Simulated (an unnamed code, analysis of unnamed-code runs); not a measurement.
# The vacancy V_K in KPF6 (R-3) at charge −1, part 2 of 2

How does the lattice of KPF6 (R-3) respond to V_K at charge −1, and which states lie at the filling edge? The model is a cell of 64 host atoms with 1 K taken out.

unnamed code; plane-wave PAW DFT, PBEsol; relaxation and single points of a defect supercell at fixed charge in a uniform background.

So far: Set-up; Relaxing the atoms, PBEsol.

## (3) Single point

Level of this step: plane-wave PAW DFT, PBEsol; single point of a charged defect supercell on the structure relaxed with PBEsol; PAW set soft_1 (unnamed code).

This run also reports how far each state near the gap is spread.

Input file qm1.point/input.yaml:

```yaml
crystal:
  checkpoint: "../qm1.relax_smeared.run"
  host: checkpoint
total_charge: -1
basis:
  ecutwfc: 420
  xc_grid: 2
hamiltonian:
  xc: pbesol
  pseudopotentials: { kind: paw, paw: { folder: soft_1 }, xc_functional: pbe }
kpoints:
  mp_grid: { grid: [1, 1, 1] }
scf:
  occupations: { method: fermi_dirac, width: 0.01 }
  max_iter: 80
output:
  forces: true
  eigenvalues: true
  charged_corrections:
    epsilon: [1.89, 1.89, 1.92]
    static_epsilon: [7.5, 7.5, 5.15]
    defect_position: [0.25, 0.25, 0.25]
  eigenstates: { localisation: true }
  populations: true
  band_densities: [{ bands: [v1, v1] }, { bands: [c1, c1] }]
  write_density: true
  write_potential: true
  volumetric_format: npy
  elf: true
checkpoint:
  read: "../qm1.relax_smeared.run"
  write: "../qm1.point.run"
  compress: false
  write_wavefunctions: false
  write_every: 100000
```

The run is started by

```console
> dft run input.yaml --threads 4 --pin off --max-ram 7536MiB --backend cpu --events-out ev --progress --plain --runs-dir out
```

Numbers of over 12 decimals in the logs are rounded to 6 here.

What it wrote:

```text
[...]
crystal.checkpoint: the structure is that of <dir>, a `relax` run, at its step 9: its result, under pbesol at a charge of -1 e; 63 atoms read, 0 with a starting moment; crystal.structure_sha256 for this input is
[...]
Crystal: 63 atoms, lattice volume = 870.512 Å³
Basis set: ecut = 420 eV, 16965 PW (Γ), exchange–correlation on 144×144×144 points (8 copies of the dense FFT grid, shifted against one another)
Bands: 283, of which v1, the nominal top of the filled ones, is band 220 counted from 1 (219 counted from 0)
Symmetry: 1 space group operations
[...]
k-points: 1
[...]
SCF iter   1: F=—  HF=-54994.216962 eV  |F-HF|=—  |Δ(HF+E_count)|=         —  Δρ=2.98e-6  dr2=5.16e-8  ethr=3.70e-11  ⟨swp⟩=4.0  Hψ=692  notcnv=0
[...]
SCF iter   2: F=-54994.216962 eV  HF=-54994.216962 eV  |F-HF|=1.72e-9  |Δ(HF+E_count)|=   6.86e-9  Δρ=7.44e-7  dr2=6.99e-9  ethr=1.17e-11  ⟨swp⟩=10.0  Hψ=1729  notcnv=0
SCF 1 converged in 2 iterations: F = -54994.216962 eV  dr2 = 6.99e-9
[...]
WARN: The input density's exchange-correlation potential varies sharply where the density is thin. Do not read a vacuum level from v_tot or v_xc, or from such a field of the output density. [...]
SCF converged after 2 iterations
Free energy (F): -54994.216962 eV
[...]
Internal energy: -54994.216962 eV  (E = F + TS)
E sigma→0 (E₀):  -54994.216962 eV
Fermi energy:    3.806731 eV
[...]
--- Forces (eV/Å), atoms counted from 1 ---
  atom   1  P     -0.00000574     0.00037353     0.00008901
  atom   2  F     -0.00032479    -0.00020725    -0.00005762
  atom   3  F      0.00010606    -0.00004335    -0.00032351
  atom   4  F     -0.00000984    -0.00013776     0.00016119
  atom   5  F     -0.00008483     0.00036626     0.00020719
  atom   6  F      0.00038614    -0.00019918     0.00019022
  atom   7  F      0.00008309    -0.00003702    -0.00004180
  [... 3 atoms left out ...]
  atom  11  F     -0.00015362     0.00022453     0.00027622
  [... 1 atom left out ...]
  atom  13  F     -0.00022718     0.00036257     0.00044653
  [... 8 atoms left out ...]
  atom  22  F     -0.00016553     0.00016892     0.00006589
  [... 13 atoms left out ...]
  atom  36  F      0.00033504    -0.00009132     0.00013081
  [... 27 atoms left out ...]
  max |Σ_I F_I| component: 5.51e-5 eV/Å
[...]
F Makov-Payne    = n/a  (the rows are of the electrons' constant alone; dft place-levels tells what screens the charge)
[...]
--- Band table (eV) ---
[...]
--- Löwdin populations: 63 sites ---
  site symbol       q [e]
     0      P      2.6309
     1      F      7.4347
     2      F      7.4347
     3      F      7.4347
     4      F      7.4346
     5      F      7.4347
     6      F      7.4347
  [... 3 atoms left out ...]
    10      F      7.4479
  [... 1 atom left out ...]
    12      F      7.4481
  [... 8 atoms left out ...]
    21      F      7.4480
  [... 13 atoms left out ...]
    35      F      7.4480
  [... 27 atoms left out ...]
  spilling = 0.008631 (of n_electrons = 440.000000)
--- Band densities, each state counted as filled ---
  window                                       electrons  max residual (eV)  cut levels
  bands: [v1, v1]                               2.000000             3.1e-9           0
  bands: [c1, c1]                               2.000000             4.8e-5           0
```

Wall time 5.9 s (4 threads of Arm Neoverse V1, shared host); peak memory 1 GiB; 20 s of CPU time.

States next to the filling edge at the first k-point, on the run's own zero (eigenstates.tsv). The participation number counts the atoms that a state is spread over, of 63; bands count from 0.

| spin | band | energy (eV) | occupation | participation | largest share on | share |
| --- | --- | --- | --- | --- | --- | --- |
| both | 214 | 0.035 | 2.00 | 12.9 | F22 | 0.13 |
| both | 215 | 0.035 | 2.00 | 12.9 | F36 | 0.12 |
| both | 216 | 0.046 | 2.00 | 12.0 | F18 | 0.13 |
| both | 217 | 0.046 | 2.00 | 12.0 | F39 | 0.12 |
| both | 218 | 0.138 | 2.00 | 14.8 | F36 | 0.08 |
| both | 219 | 0.205 | 2.00 | 26.4 | F11 | 0.06 |
| both | 220 | 7.409 | 0.00 | 61.9 | P9 | 0.02 |
| both | 221 | 8.981 | 0.00 | 27.0 | P9 | 0.07 |
| both | 222 | 8.981 | 0.00 | 27.1 | P41 | 0.09 |
| both | 223 | 9.102 | 0.00 | 44.2 | P1 | 0.06 |
| both | 224 | 9.242 | 0.00 | 25.9 | P49 | 0.08 |

Under PBEsol at the zone centre alone, the highest filled state is spread over 26 of 63 atoms, and the lowest empty one, 7.20 eV above it, is spread over 62 of 63 atoms.

Valence electrons by atom (Löwdin), nearest atoms first, with the excess over far atoms of the same element, which can also hold differences between inequivalent host sites (the log counts sites from 0):

| atom | distance from the centre (Å) | electrons | excess |
| --- | --- | --- | --- |
| F5 | 2.95 | 7.435 | -0.029 |
| F2 | 2.95 | 7.435 | -0.029 |
| F7 | 2.95 | 7.435 | -0.029 |
| F6 | 2.96 | 7.435 | -0.029 |
| F4 | 2.96 | 7.435 | -0.029 |
| F3 | 2.96 | 7.435 | -0.029 |
| F36 | 3.00 | 7.448 | -0.016 |
| F22 | 3.01 | 7.448 | -0.016 |

Smooth density of the highest filled band in the ac plane at fractional y = 0.250, through the centre, with atoms of K within 0.45 Å of it.

Ten steps, logarithmic in the rise over the least value, from '_' (-0.16 × 1e-3 Å⁻³) to '@' (1.09 × 1e-3 Å⁻³), each cell a mean:
```
**%%%%@@@@**++++++**##****++++****##**++++++********++
**##%%%%##++++++++****++++******++**++++++++++****++++
**##******++++++++****++****##**++++++++++++**%%##++**
--..++++++++++++++++**++******++++++++++++++++********
++++++++++++++++++++++++++**++++++++++++++++++++++++++
++++++++++++++++++++++++++++++++++++++++++++++++++++++
++++++++++++++++++++++++++++++++++++++++++++++++++++++
****++++++++++++++++++++******++++++++++++++++++++****
********++++++++++++**++::++******==++++++++++++++++**
**++****++++++++++**##%%**++++++****++++++++++++++****
++++******++++++**##%%@@%%**++++****++++++++++******++
++**####**++++++**%%@@@@%%**++****##**++++++****##**++
++****##**++++++**##%%%%********__##**++++++********++
****++****++++++++**##****##%%%%++**++++++++++**++++**
******++++++++++++**%%**##%%@@@@##**++++++++++********
**++++++++++++++++++****##%%####****++++++++++++++****
**++++++++++++++++++++++**********++++++++++++++++++++
++++++++++++++++++++++++++++++++++++++++++++++++++++++
**++++++++++++++++++++++++++++++++++++++++++++++++++**
##****++++++++++++++++++******++++++++++++++++++**####
%%##****++++++++++++++++++********++++++++++++******%%
%%**####**++++++++++++********++****++++++++++++##%%%%
****######**++++++********++++++******++++++++--**####
**##%%@@%%**++++++**####**++++**####**++++++********++
```
Columns run along a (9.7 Å), rows up along c (9.7 Å). Atoms in or near the plane, at fractional coordinates: K at (0.25, 0.75), K at (0.75, 0.25), K at (0.75, 0.75).

Smooth density of the lowest empty band in the ac plane at fractional y = 0.250, through the centre, with atoms of K within 0.45 Å of it.

Ten steps, logarithmic in the rise over the least value, from '_' (0.45 × 1e-3 Å⁻³) to '@' (8.16 × 1e-3 Å⁻³), each cell a mean:
```
++==++++****####****++++++++++++**####%%%%####****++++
++++****########********++++++****##%%%%%%####****++++
******######******************######%%####************
##########++::____==**##########%%%%##++::..--****####
####%%##**::##%%**..**######%%%%%%##==++%%%%::==######
%%%%%%##--##@@@@##..**##%%%%%%%%##++==%%@@@@++++####%%
%%####**..##@@@@++==##%%%%%%######==++@@@@##::**##%%%%
######**----**==--**############**++__++++::**##%%%%##
********++====++**######************++++++####%%######
**************######******++++******######%%%%####****
++++++******######****++++++++++****####%%%%####****++
++++++++************++======++++++**####%%%%####**++++
++++++++**********++++========++**####%%%%####****++++
++++++++******++++++========++++**####%%%%####****++++
++++++++++++++++++++======++++**##########**********++
******++++++++++++++++++++++****####**++--::--++******
******++++++++====++++++++****####**--++%%%%----******
****++++++++======++++++****####**==++@@@@@@++--**####
****++++++======++++++********##**--++@@@@%%::++####**
**++++++++++++++++++++************==__====::++######**
++++====++++++++++++++++++++********++++**########****
========++++++++****++++++++++++****######%%####****++
========++++********++++++++++++****####%%%%####**++==
======++++**********++++++++++++****##%%%%%%##**++++==
```
Columns run along a (9.7 Å), rows up along c (9.7 Å). Atoms in or near the plane, at fractional coordinates: K at (0.25, 0.75), K at (0.75, 0.25), K at (0.75, 0.75).

Valence density in the ac plane at fractional y = 0.250, through the centre, with atoms of K within 0.45 Å of it. It is the smooth field of the valence electrons, not physical close to the nuclei.

Values in e/Å³, 13 rows by 16 columns, each cell a mean:
```
0.0 0.0 0.0 0.0 0.0 0.0 0.0 0.0 0.0 0.0 0.1 0.0 0.0 0.0 0.0 0.0
0.1 0.0 0.0 0.1 0.3 0.1 0.0 0.0 0.0 0.0 0.0 0.2 0.3 0.1 0.0 0.0
0.0 0.0 0.3 2.0 2.8 0.9 0.1 0.0 0.0 0.0 0.3 2.0 2.9 0.9 0.1 0.0
0.0 0.0 0.5 2.9 3.3 0.9 0.1 0.0 0.0 0.0 0.5 2.9 3.3 0.9 0.1 0.0
0.0 0.0 0.1 0.5 0.4 0.1 0.0 0.0 0.0 0.0 0.1 0.5 0.4 0.1 0.0 0.0
0.0 0.0 0.0 0.0 0.0 0.0 0.0 0.0 0.0 0.0 0.0 0.0 0.0 0.0 0.0 0.0
0.0 0.0 0.1 0.0 0.0 0.0 0.0 0.0 0.0 0.0 0.1 0.0 0.0 0.0 0.0 0.0
0.0 0.0 0.0 0.0 0.0 0.0 0.0 0.0 0.0 0.0 0.0 0.0 0.0 0.0 0.0 0.0
0.0 0.0 0.0 0.0 0.0 0.0 0.0 0.0 0.0 0.0 0.1 0.7 1.2 0.4 0.0 0.0
0.0 0.0 0.0 0.0 0.0 0.0 0.0 0.0 0.0 0.0 0.5 3.1 3.8 1.2 0.1 0.0
0.0 0.0 0.0 0.0 0.0 0.0 0.0 0.0 0.0 0.0 0.3 1.6 1.7 0.4 0.0 0.0
0.0 0.0 0.0 0.0 0.0 0.0 0.0 0.0 0.0 0.0 0.0 0.1 0.1 0.0 0.0 0.0
0.0 0.0 0.0 0.0 0.0 0.0 0.1 0.0 0.0 0.0 0.0 0.0 0.0 0.1 0.1 0.0
```
Columns run along a (9.7 Å), rows up along c (9.7 Å). Atoms in or near the plane, at fractional coordinates: K at (0.25, 0.75), K at (0.75, 0.25), K at (0.75, 0.75).

From the caveats of place-levels on the PBEsol run of this state at the zone centre alone, each cut to its opening words:

- charge −1: it parts from the run at its places by a charge that spreads by about 4.5 Å along one vector (1.6 Å or more is wide), by its potential at epsilon [1.89, 1.89, [...]
- charge −1: its only k-point is the zone centre, where a defect's energies can be off by tenths of an eV or more
- charge −1: its alignment with the host at atomic sites is doubtful: the mean over the far sites moves by -0.0682 eV from their farther parts to their nearer, more than [...]

## (4) Summary of results

```json
{
 "charge": "−1",
 "total moment": "none, the run has no spin polarisation",
 "energy gained in the first finished relaxation of this state as set up": "1.80 eV, from the randomly displaced start",
 "largest displacement from the ideal sites": "0.11 Å",
 "atoms nearest to the centre": "F 2.95, F 2.95, F 2.95, F 2.96, F 2.96, F 2.96, F 3.00, F 3.01, F 3.01, F 3.01, F 3.01, F 3.01 Å",
 "highest filled state at the first k-point": "spread over 26 of 63 atoms",
 "lowest empty state at the first k-point": "7.20 eV above it, spread over 62 of 63 atoms"
}
```

At charge −1 the cell relaxes by 1.80 eV from its start (a figure that depends in part on that start) in its first finished relaxation; after the last one (PBEsol) atoms stand up to 0.11 Å from the ideal sites; at the first k-point the highest filled state is spread over 26 of 63 atoms and the lowest empty one lies 7.20 eV above it. place-levels (PBEsol) holds charge −1 at 0 μB, and puts (0/−1) at 0.33 eV above the valence top, with a gap of 7.25 eV. The energy fell by 1.796 eV from the randomly displaced start; against the sites as typed, F18 ends farthest off, by 0.11 Å, once the mean shift is taken out. Against a neutral run at the same places, place-levels reads the difference in charge as wide (4.53 Å where it is widest against the cell, wide from 1.63 Å); the carrier so read can be that of either run. Limits: sampling at the zone centre alone can move energies of charged and open-shell states by tenths of an eV or more in cells of this size; PBEsol makes the gap too small and tends to spread out bound carriers.

[Logs are printed without paths, hosts, clocks, repeated set-up lines and the standing remarks that a program may print on its own settings, such as how far it seeks lower states.]

[Hosts, paths, dates, database ids (printed as entryN), source tags and the programs' standing remarks are cut or masked in the printed files.]

[A defect's name tells the site on which it was built; relaxed atoms can leave that site.]

[For some hosts the program warned that the k-mesh of the response run may be too coarse for force constants and the static dielectric constant; such warnings are not shown here.]
